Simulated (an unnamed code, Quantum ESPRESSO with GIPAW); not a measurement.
# K2GeF6: working out the 73Ge quadrupolar coupling

A plane-wave PAW calculation (PBEsol, the unnamed code) gives this electric field gradient, in 10²¹ V/m² and Cartesian axes, at one Ge site of K2GeF6 (atom 1; GeF6; site symmetry 3m):

```
     -0.2489        0.0000        0.0000
      0.0000       -0.2489        0.0000
      0.0000        0.0000        0.4977
```

73Ge has spin 9/2, Q = -0.196 barn and |γ|/2π = 1.4897 MHz/T. The cell is the P6_3mc form of a database entry, atoms relaxed, static and at 0 K. The PAW files were made for PBE.

**Task.** Find C_Q, η_Q and ν_Q, and the shift and width of the central transition under fast MAS at 9.4 T and 16.4 T.

1. The tensor is symmetric and traceless. Its eigenvalues, ordered by size, are V_xx = -0.2489, V_yy = -0.2489 and V_zz = 0.4977.

2. η_Q = (V_xx − V_yy)/V_zz = 0.000.

3. C_Q = eQV_zz/h. One unit of 10²¹ V/m² with one barn gives 24.18 MHz, so C_Q = 24.18 × −0.196 × 0.4977 = -2.359 MHz. A spectrum shows its size, not its sign.

4. ν_Q = 3C_Q/[2I(2I−1)] = 0.098 MHz in size, and P_Q = |C_Q|√(1 + η²/3) = 2.359 MHz.

5. The resonances lie at ν0 = 14.00 and 24.43 MHz, so ν_Q/ν0 is 0.007 at most and second order holds. The centre of gravity moves by δ_Q = −(3/40)(P_Q/ν0)² F × 10⁶ ppm, with F = [I(I+1) − 3/4]/[I²(2I−1)²] = 0.01852: -39.4 ppm at 9.4 T and -12.9 ppm at 16.4 T.

6. Summing the second-order term over orientations gives a full width of 84.4 ppm (1.2 kHz) and 27.7 ppm (0.68 kHz). In ppm both fall as 1/B²: (9.4/16.4)² = 0.329. The spinning rate must pass the static width for this shape to show cleanly.

Run time: 6 s on 4 threads of Arm Neoverse V1, shared host (unnamed code, SCF and fields at the nuclei, PBEsol, K2GeF6, 18 atoms, k-mesh 4×4×2, cutoff 420 eV).

[Banner, clock, file and message-heading lines were taken out of the pw.x and gipaw.x logs.]

[Logs are printed without paths, hosts, clocks, repeated set-up lines and the standing remarks that a program may print on its own settings, such as how far it seeks lower states.]

[Hosts, paths, dates, database ids (printed as entryN), source tags and the programs' standing remarks are cut or masked in the printed files.]

[This study's Quantum ESPRESSO runs used a patched development version (8.0dev).]
